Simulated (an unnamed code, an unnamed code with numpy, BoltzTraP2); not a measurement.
# Strain and the band edges of NaFeO2, part 2 of 2

Aim: how do the band edges of NaFeO2 move and split under small strains? The cell was relaxed beforehand at this level; its volume lies 1.7 % over that of the starting entry.

unnamed code; DFT PBEsol+U, scalar-relativistic, plane waves, PAW.

So far. Step 5 (Strained cell: uniform, -0.5 %): The pressure is 1.89 GPa.

### Step 8. Strained cell: along z, +0.5 %

A stretch along z gives the potentials and stresses for that axis.

input.yaml reads:

```yaml
crystal:
  lattice:
    - [1.5180411543, 0.8764413016, 5.3880495492]
    - [-1.5180411543, 0.8764413016, 5.3880495492]
    - [0.0, -1.7528831055, 5.3880494666]
  atoms:
    - { symbol: Na, position: [1.0, 0.0, 0.0] }
    - { symbol: Fe, position: [0.5, 0.5, 0.5], spin: 4.38 }
    - { symbol: O, position: [0.765691923, 0.765691923, 0.765691923], spin: 0.33 }
    - { symbol: O, position: [0.234308077, 0.234308077, 0.234308077], spin: 0.33 }
kpoints:
  mp_grid: { grid: [9, 9, 9] }
hamiltonian:
  xc: pbesol
  hubbard: { sites: [{ species: Fe, l: d, u_eff: 5.3 }] }
scf:
  occupations: { method: gaussian, width: 0.01 }
  n_extra_bands: 8
output:
  forces: true
  stress: true
  eigenvalues: true
  populations: true
  eigenstates:
    kpoints:
      - [0.0, 0.5, 0.5]
      - [0.5, 0.0, 0.5]
      - [0.5, 0.5, 0.0]
      - [0.0, 0.0, 0.0]
      - [0.5, 0.5, 0.5]
  write_potential: true
  volumetric_format: npy
magnetization:
  spin_polarized: true
relax:
  adjacent_minimum: "off"
  f_tol: 0.002
  max_steps: 30
```

Launch:

```sh
> dft run input.yaml --threads 2 --pin off --max-ram 5120MiB --backend cpu --events-out ev --progress --plain --runs-dir out
```

Numbers of over 12 decimals in the logs are rounded to 6 here.

What it wrote:

```text
[...]
Crystal: 4 atoms, lattice volume = 43.012 Å³
Basis set: ecut = 420 eV, 829 PW (Γ), FFT grids on a1−a2, a2, −a2+a3, exchange–correlation on 48×80×48 points (8 copies of the dense FFT grid, shifted against one another)
Bands: 27, of which v1, the nominal top of the filled ones, is band 19 counted from 1 (18 counted from 0)
[...]
- { symbol: Fe, position: [0.500000, 0.500000, 0.5] }
    - { symbol: O, position: [0.765879, 0.765879, 0.765879] }
    - { symbol: O, position: [0.234121, 0.234121, 0.234121] }
--- Löwdin populations: 4 sites ---
  site symbol       q [e]    m [muB]
     0     Na      8.2909     0.0115
     1     Fe     14.3833     4.1400
     2      O      7.0546     0.4123
     3      O      7.0546     0.4123
  spilling = 0.005853 (of n_electrons = 37.000000)
[key lines of the parts left out:]
SCF converged after 5 iterations
Magnetization: 5.0000 μB (21.0000 up, 16.0000 down)
Free energy (F): -7044.898199 eV
Fermi energy:    9.504137 eV
P = ⅓ Tr σ = -0.4861 GPa (-4.861 kbar)
```

Elapsed: 7.8 s, on 2 threads of AMD EPYC 9R45, shared host; peak memory 0.6 GiB; 15 s of CPU time.

From the run's Fermi level; bands 1 to 37 are filled; both spin channels merged, filled and empty levels each in order. Levels at the listed points:

| k1 | k2 | k3 | band 35 (eV) | band 36 (eV) | band 37 (eV) | band 38 (eV) | band 39 (eV) | band 40 (eV) |
| --- | --- | --- | --- | --- | --- | --- | --- | --- |
| 0 | 0.5 | 0.5 | -2.643 | -1.43 | -1.069 | 0.8984 | 1.729 | 1.926 |
| 0.5 | 0 | 0.5 | -2.643 | -1.43 | -1.069 | 0.8984 | 1.729 | 1.926 |
| 0.5 | 0.5 | 0 | -2.643 | -1.43 | -1.069 | 0.8984 | 1.729 | 1.926 |
| 0 | 0 | 0 | -1.595 | -0.9726 | -0.9726 | 1.178 | 1.178 | 1.727 |
| 0.5 | 0.5 | 0.5 | -1.658 | -0.9134 | -0.9134 | 1.18 | 1.18 | 1.717 |

### Step 9. Strained cell: along z, -0.5 %

The same strain reversed: the difference of the two runs gives the linear term.

Changes to input.yaml since step 8:

```diff
@@ -2,5 +2,5 @@
   lattice:
-    - [1.5180411543, 0.8764413016, 5.3880495492]
-    - [-1.5180411543, 0.8764413016, 5.3880495492]
-    - [0.0, -1.7528831055, 5.3880494666]
+    - [1.5180411543, 0.8764413016, 5.3344371158]
+    - [-1.5180411543, 0.8764413016, 5.3344371158]
+    - [0.0, -1.7528831055, 5.3344370341]
   atoms:
```

What it wrote:

```text
[...]
Crystal: 4 atoms, lattice volume = 42.584 Å³
Basis set: ecut = 420 eV, 827 PW (Γ), FFT grids on a1−a2, a2, −a2+a3, exchange–correlation on 48×80×48 points (8 copies of the dense FFT grid, shifted against one another)
Bands: 27, of which v1, the nominal top of the filled ones, is band 19 counted from 1 (18 counted from 0)
[...]
- { symbol: Fe, position: [0.500000, 0.500000, 0.500000] }
    - { symbol: O, position: [0.765507, 0.765507, 0.765507] }
    - { symbol: O, position: [0.234493, 0.234493, 0.234493] }
--- Löwdin populations: 4 sites ---
  site symbol       q [e]    m [muB]
     0     Na      8.2913     0.0112
     1     Fe     14.3834     4.1388
     2      O      7.0548     0.4131
     3      O      7.0548     0.4131
  spilling = 0.005830 (of n_electrons = 37.000000)
[key lines of the parts left out:]
SCF converged after 5 iterations
Magnetization: 5.0000 μB (21.0000 up, 16.0000 down)
Free energy (F): -7044.898142 eV
Fermi energy:    9.620216 eV
P = ⅓ Tr σ = 0.5155 GPa (5.155 kbar)
```

It took 7.3 s on 2 threads; peak memory 0.6 GiB; 14 s of CPU time.

From the run's Fermi level; bands 1 to 37 are filled; both spin channels merged, filled and empty levels each in order. Levels at the listed points:

| k1 | k2 | k3 | band 35 (eV) | band 36 (eV) | band 37 (eV) | band 38 (eV) | band 39 (eV) | band 40 (eV) |
| --- | --- | --- | --- | --- | --- | --- | --- | --- |
| 0 | 0.5 | 0.5 | -2.628 | -1.415 | -1.066 | 0.8965 | 1.732 | 1.924 |
| 0.5 | 0 | 0.5 | -2.628 | -1.415 | -1.066 | 0.8965 | 1.732 | 1.924 |
| 0.5 | 0.5 | 0 | -2.628 | -1.415 | -1.066 | 0.8965 | 1.732 | 1.924 |
| 0 | 0 | 0 | -1.609 | -0.9763 | -0.9763 | 1.177 | 1.177 | 1.732 |
| 0.5 | 0.5 | 0.5 | -1.679 | -0.9113 | -0.9113 | 1.179 | 1.179 | 1.716 |

### Step 10. Deformation potentials

Levels of different cells share no zero. Differences between bands need none; single edges are taken against no reference.

This step: DFT PBEsol+U, scalar-relativistic, plane waves, PAW (unnamed code with numpy post-processing).

Numbers from this step:

```
modulus for uniform scaling (Voigt)     : 121.3 GPa
longitudinal constants                  : 260, 260, 197.4 GPa, along x, y and z of the run's Cartesian frame, ions relaxed
volume deformation potential of the gap : 1.829 eV, dE_gap/dlnV
```

Central differences at +-0.005; hydro per unit volume strain; mean over a degenerate set; potential at the nuclei: smooth potential under a Gaussian of 0.2 Å, mean over atoms; neither reference gives absolute potentials. Deformation, by row:

| strain | band | point | kx (Å⁻¹) | ky (Å⁻¹) | kz (Å⁻¹) | dE/d(strain), from the electrostatic potential at the nuclei (eV) | the same from the deepest semicore band (eV) | lowest branch less the mean (eV) | highest branch less the mean (eV) |
| --- | --- | --- | --- | --- | --- | --- | --- | --- | --- |
| hydro | conduction | F | 1.035 | 0.597 | -0.391 | - | - | - | - |
| hydro | conduction | Γ | 0 | 0 | 0 | - | - | 0 | 0 |
| hydro | valence | T | 0 | 0 | -0.586 | - | - | 0 | 0 |
| xx | conduction | F | 1.035 | 0.597 | -0.391 | - | - | - | - |
| xx | conduction | Γ | 0 | 0 | 0 | - | - | -1.393 | 1.393 |
| xx | valence | T | 0 | 0 | -0.586 | - | - | -2.011 | 2.011 |
| zz | conduction | F | 1.035 | 0.597 | -0.391 | - | - | - | - |
| zz | conduction | Γ | 0 | 0 | 0 | - | - | 0 | 0 |
| zz | valence | T | 0 | 0 | -0.586 | - | - | 0 | 0 |

One per cent more volume, by uniform scaling, moves the gap of 1.81 eV by +18 meV.

### Step 11. Results

| Property | Result |
| --- | --- |
| modulus for uniform scaling (Voigt) | 121.3 GPa |
| longitudinal constants | 260, 260, 197.4 GPa, along x, y and z of the run's Cartesian frame, ions relaxed |
| volume deformation potential of the gap | 1.829 eV, dE_gap/dlnV |

The gap changes by 1.83 eV per unit of uniform volume strain; no pressure coefficient is given, since the simple scheme used here fails for monoclinic and triclinic cells, for very soft cells and where levels near the edge can cross. Uniform shrinking of the cell narrows the gap. Differences between bands need no reference. Shifts of a single edge depend on the reference, and the one used here is not absolute. The cell carries a net moment that comes from the starting order; the ground state may order otherwise, with other bands. Heavy hole masses rest on level differences of a few meV, which the changing plane-wave count disturbs at this cutoff; they can be off by a quarter. With a net moment the two band edges can belong to opposite spins, so this gap need not be an optical one.

[Launcher and loader lines and one remark on files are left out of these logs.]

[Logs are printed without paths, hosts, clocks, repeated set-up lines and the standing remarks that a program may print on its own settings, such as how far it seeks lower states.]

[Hosts, paths, dates, database ids (printed as entryN), source tags and the programs' standing remarks are cut or masked in the printed files.]
